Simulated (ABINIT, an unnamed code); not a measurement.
# K2H6Pt (Fm-3m): one GW calculation in two programs, part 3 of 3

At matched settings, how closely do two programs agree for K2H6Pt (Fm-3m)?

ABINIT 10.8.3 and the unnamed code; LDA and many-body steps on it, plane waves. Known limits of the many-body steps: not at the basis limit; no spin polarisation; d states lean on the start; no spin-orbit coupling; coarse k mesh.

So far. Step 6 (ABINIT, norm-conserving, contour deformation): Against G0W0 in ABINIT (2×2×2 mesh, 109 bands, screening to 114.3 eV, Godby-Needs plasmon pole), the gap moves by −0.089 eV. Step 7 (unnamed code, norm-conserving, Godby-Needs plasmon pole): Against G0W0 in ABINIT (2×2×2 mesh, 109 bands, screening to 114.3 eV, Godby-Needs plasmon pole), the gap moves by +0.090 eV.

### 8. The unnamed code, PAW, contour deformation

This step: G0W0 on LDA, plane waves, PAW.

Contents of input.yaml:

```yaml
crystal:
  lattice:
    - [0.0, 4.06002055, 4.06002055]
    - [4.06002055, 0.0, 4.06002055]
    - [4.06002055, 4.06002055, 0.0]
  atoms:
    - { symbol: K, position: [0.75, 0.75, 0.75] }
    - { symbol: K, position: [0.25, 0.25, 0.25] }
    - { symbol: H, position: [0.7978622, 0.7978622, 0.2021378] }
    - { symbol: H, position: [0.2021378, 0.7978622, 0.2021378] }
    - { symbol: H, position: [0.7978622, 0.2021378, 0.2021378] }
    - { symbol: H, position: [0.2021378, 0.2021378, 0.7978622] }
    - { symbol: H, position: [0.7978622, 0.2021378, 0.7978622] }
    - { symbol: H, position: [0.2021378, 0.7978622, 0.7978622] }
    - { symbol: Pt, position: [0.0, 0.0, 0.0] }
kpoints:
  mp_grid: { grid: [2, 2, 2] }
hamiltonian:
  xc: lda
scf:
  occupations: { method: fixed }
gw:
  n_empty_bands: 88
  ecut_chi: 114.29
  qp_bands: [v2, c2]
  qp_kpoints: [[0.5, 0.0, 0.0], [0.5, 0.5, 0.0], [0.0, 0.0, 0.0]]
  screening: { model: contour_deformation }
```

Launch:

```
> dft run input.yaml --threads 4 --pin off --max-ram 7372MiB --backend cpu --events-out ev --progress --plain --runs-dir out
```

Numbers of over 12 decimals in the logs are rounded to 6 here.

The log of the run:

```text
[...]
Crystal: 9 atoms, lattice volume = 133.849 Å³
Basis set: ecut = 420 eV, 2685 PW (Γ)
Bands: 30, of which v1, the nominal top of the filled ones, is band 21 counted from 1 (20 counted from 0)
Symmetry: 48 space group operations
[...]
k-points: 3 of 8
[...]
SCF iter   1: F=—  HF=-15335.114799 eV  |F-HF|=—  |Δ(HF+E_count)|=         —  Δρ=9.55e-3  dr2=8.72e-2  ethr=1.77e-3  ⟨swp⟩=5.0  Hψ=319  notcnv=0  defer=19
[...]
SCF iter   7: F=-15335.087125 eV  HF=-15335.087125 eV  |F-HF|=4.53e-9  |Δ(HF+E_count)|=   1.69e-7  Δρ=2.95e-6  dr2=1.62e-8  ethr=2.38e-10  ⟨swp⟩=9.0  Hψ=386  notcnv=0
SCF 1 converged in 7 iterations: F = -15335.087125 eV  dr2 = 1.62e-8
[...]
NSCF: frozen V_eff on 3 k-points
G₀W₀ screening: q 1/3
[... further progress lines ...]
[...]
SCF converged after 7 iterations
Free energy (F): -15335.087125 eV
[...]
Internal energy: -15335.087125 eV  (E = F + TS)
E sigma→0 (E₀):  -15335.087125 eV
Fermi energy:    1.527718 eV
[...]
--- Band table (eV) ---
  k-point 0: bands = [... 17 lower, 0.6694, 1.2840, 1.2840, 1.2840, 6.4920, 7.4297, 7.4297, 10.3057, ... 5 higher]
  k-point 1: bands = [... 17 lower, 0.6711, 0.6711, 1.5277, 1.5277, 6.9822, 6.9822, 8.0177, 8.2341, ... 5 higher]
  k-point 2: bands = [... 17 lower, 0.6822, 0.6880, 1.4070, 1.4070, 5.2311, 7.9189, 8.7700, 8.7973, ... 5 higher]
--- G₀W₀: contour deformation, 6 samples at zero and on the imaginary axis and 1 off it, 8 q-points, 88 empty bands' worth ---
[...]
0    20      1.2840   -15.4319     2.4413   -11.8378  0.7891     0.1107     0.1312  root
     0    21      1.2840   -15.4319     2.4413   -11.8378  0.7891     0.1107     0.1312  root
     0    22      6.4920    -4.2125    -3.2521    -8.5928  0.8316     7.6387     7.6202  root
     0    23      7.4297    -9.6299    -3.1060   -14.5297  0.8139     9.2757     9.2236  root
     1    20      1.5277   -15.8586     2.4483   -12.2704  0.7902     0.3683     0.3879  root
     1    21      1.5277   -15.8586     2.4483   -12.2704  0.7902     0.3683     0.3879  root
     1    22      6.9822    -9.3484    -2.9341   -13.8412  0.8147     8.5779     8.5409  root
     1    23      6.9822    -9.3484    -2.9341   -13.8412  0.8147     8.5779     8.5409  root
     2    20      1.4070   -15.9060     2.4596   -12.2736  0.7899     0.2133     0.2342  root
     2    21      1.4070   -15.9060     2.4596   -12.2736  0.7899     0.2133     0.2342  root
     2    22      5.2311    -7.9225    -2.6686   -11.8444  0.8242     6.5051     6.4843  root
     2    23      7.9189    -5.8762    -3.3064   -10.7009  0.8271     9.4740     9.4372  root
```

Run time: 3 s. Hardware: 4 threads of Arm Neoverse V1, shared host; peak memory 0.47 GiB.

Numbers from this step:

```
G0W0 gap on the points computed : 6.096 eV
starting gap on the mesh        : 3.703 eV
Z at the valence top            : 0.7902
Z at the conduction bottom      : 0.8242
k of the valence top            : 0, 0, -0.5
k of the conduction bottom      : 0, -0.5, -0.5
gap by the linearised equation  : 6.137 eV
```

Against G0W0 in ABINIT (2×2×2 mesh, 109 bands, screening to 114.3 eV, contour deformation), the gap moves by +0.119 eV.

### 9. The unnamed code, norm-conserving, contour deformation

This step: G0W0 on LDA, plane waves, norm-conserving pseudopotentials.

input.yaml: that of step 8 with these lines changed.

```diff
@@ -19,2 +19,3 @@
   xc: lda
+  pseudopotentials: { kind: nc, accuracy: standard }
 scf:
@@ -27 +28,4 @@
   screening: { model: contour_deformation }
+  pair_densities: pseudo
+basis:
+  ecutwfc: 925.19
```

The log of the run:

```text
[...]
Crystal: 9 atoms, lattice volume = 133.849 Å³
Basis set: ecut = 925.19 eV, 8609 PW (Γ)
Bands: 30, of which v1, the nominal top of the filled ones, is band 21 counted from 1 (20 counted from 0)
Symmetry: 48 space group operations
[...]
k-points: 3 of 8
[...]
1    22      7.0427    -7.5029    -2.9100   -11.9236  0.8148     8.5878     8.5534  root
     1    23      7.0427    -7.5029    -2.9100   -11.9236  0.8148     8.5878     8.5534  root
     2    20      1.4680   -15.2691     2.4648   -11.5859  0.7900     0.2269     0.2497  root
     2    21      1.4680   -15.2691     2.4648   -11.5859  0.7900     0.2269     0.2497  root
     2    22      5.2927    -6.4001    -2.6527   -10.2659  0.8243     6.5252     6.5058  root
     2    23      7.9829    -4.8380    -3.2909    -9.6035  0.8271     9.4919     9.4575  root
[key lines of the parts left out:]
SCF converged after 10 iterations
Free energy (F): -5282.086228 eV
Fermi energy:    1.588389 eV
```

Run time: 5.2 s. Hardware: 4 threads; peak memory 0.69 GiB.

This step gave:

```
G0W0 gap on the points computed : 6.092 eV
starting gap on the mesh        : 3.704 eV
k of the valence top            : 0, 0, -0.5
k of the conduction bottom      : 0, -0.5, -0.5
gap by the linearised equation  : 6.132 eV
```

Against G0W0 in ABINIT (2×2×2 mesh, 109 bands, screening to 114.3 eV, contour deformation), the gap moves by +0.115 eV.

### 10. The runs together

Times are wall times on the hardware named with each run, good to a factor of about two. A run's time includes the screening step that it read.

```tsv
run	mesh	bands	screening cutoff (eV)	DFT gap (eV)	gap on the mesh (eV)	direct (eV)	ε∞ used	time
ABINIT, norm-conserving, Godby-Needs plasmon pole	2×2×2	109	114.3	3.719	6.066	6.234	3.00	-
ABINIT, norm-conserving, contour deformation	2×2×2	109	114.3	3.719	5.977	6.143	3.03	-
unnamed code, norm-conserving, Godby-Needs plasmon pole	2×2×2	109	114.29	3.704	6.156	-	3.01	5.3 s
unnamed code, PAW, contour deformation	2×2×2	109	114.29	3.703	6.096	-	3.01	3 s
unnamed code, norm-conserving, contour deformation	2×2×2	109	114.29	3.704	6.092	-	3.01	5.2 s
```

### 11. Outcome

```
ABINIT, norm-conserving, Godby-Needs plasmon pole : 6.066 eV
ABINIT, norm-conserving, contour deformation      : 5.977 eV
unnamed code, norm-conserving, Godby-Needs plasmon pole : 6.156 eV
unnamed code, PAW, contour deformation                  : 6.096 eV
unnamed code, norm-conserving, contour deformation      : 6.092 eV
known limits                                      : not at the basis limit; no spin polarisation; d states lean on the start; no spin-orbit coupling; coarse k mesh
```

**Reading.** The unnamed code, norm-conserving, Godby-Needs plasmon pole lies +0.090 eV from ABINIT, norm-conserving, Godby-Needs plasmon pole; the starts differ by −0.015 eV and the shifts by +0.105 eV. The unnamed code solves the quasiparticle equation for its root while ABINIT linearises it; linearised, the unnamed code gives 6.176 eV, +0.110 eV from ABINIT. The unnamed code, PAW, contour deformation lies +0.119 eV from ABINIT, norm-conserving, contour deformation; the starts differ by −0.016 eV and the shifts by +0.135 eV. The unnamed code solves the quasiparticle equation for its root while ABINIT linearises it; linearised, the unnamed code gives 6.137 eV, +0.160 eV from ABINIT. The unnamed code, norm-conserving, contour deformation lies +0.115 eV from ABINIT, norm-conserving, contour deformation; the starts differ by −0.015 eV and the shifts by +0.129 eV. The unnamed code solves the quasiparticle equation for its root while ABINIT linearises it; linearised, the unnamed code gives 6.132 eV, +0.155 eV from ABINIT. Rows with PAW differ in potentials and in the treatment of core-valence exchange; only pairs with norm-conserving files and the same frequency model test the programs themselves. The unnamed code builds its density on the GW mesh itself and its time holds the whole chain; ABINIT read a density from a denser mesh. Bands and cutoff are finite, so the gap is not at the basis limit. The miss can reach some tenths of an eV and take either sign; the mesh is an error of its own. The 2×2×2 mesh is coarse for this cell (its supercell is 11 Å along the shortest edge). The RPA ε∞ on it, from the LDA start, is 3.01; such meshes misread the long-range screening, most where the gap is narrow. The runs have no spin polarisation. For a closed low-spin shell that is the natural state; where a d or f shell is open it is a constraint, and the gap is then not the crystal's own. With d states at the gap, one-shot GW leans hard on its start. The many-body steps are scalar-relativistic: spin-orbit coupling is not in them.

[Paths, hosts, dates, memory and timing lines, banners, echoed tables and standing remarks are left out of the program output.]

[Logs are printed without paths, hosts, clocks, repeated set-up lines and the standing remarks that a program may print on its own settings, such as how far it seeks lower states.]

[Runs of the session that timed out or met a known fault of the program may be left out.]

[Hosts, paths, dates, database ids (printed as entryN), source tags and the programs' standing remarks are cut or masked in the printed files.]

[G0W0 gaps are taken among the corrected bands and points alone; a level outside them can change the order at an edge.]

[Where the unnamed code stands beside ABINIT at settings called matched, ABINIT's density can come from a denser mesh and the files from another edition; pairs whose starting gaps differed by over 0.03 eV were left out, so agreement reads better than it is.]
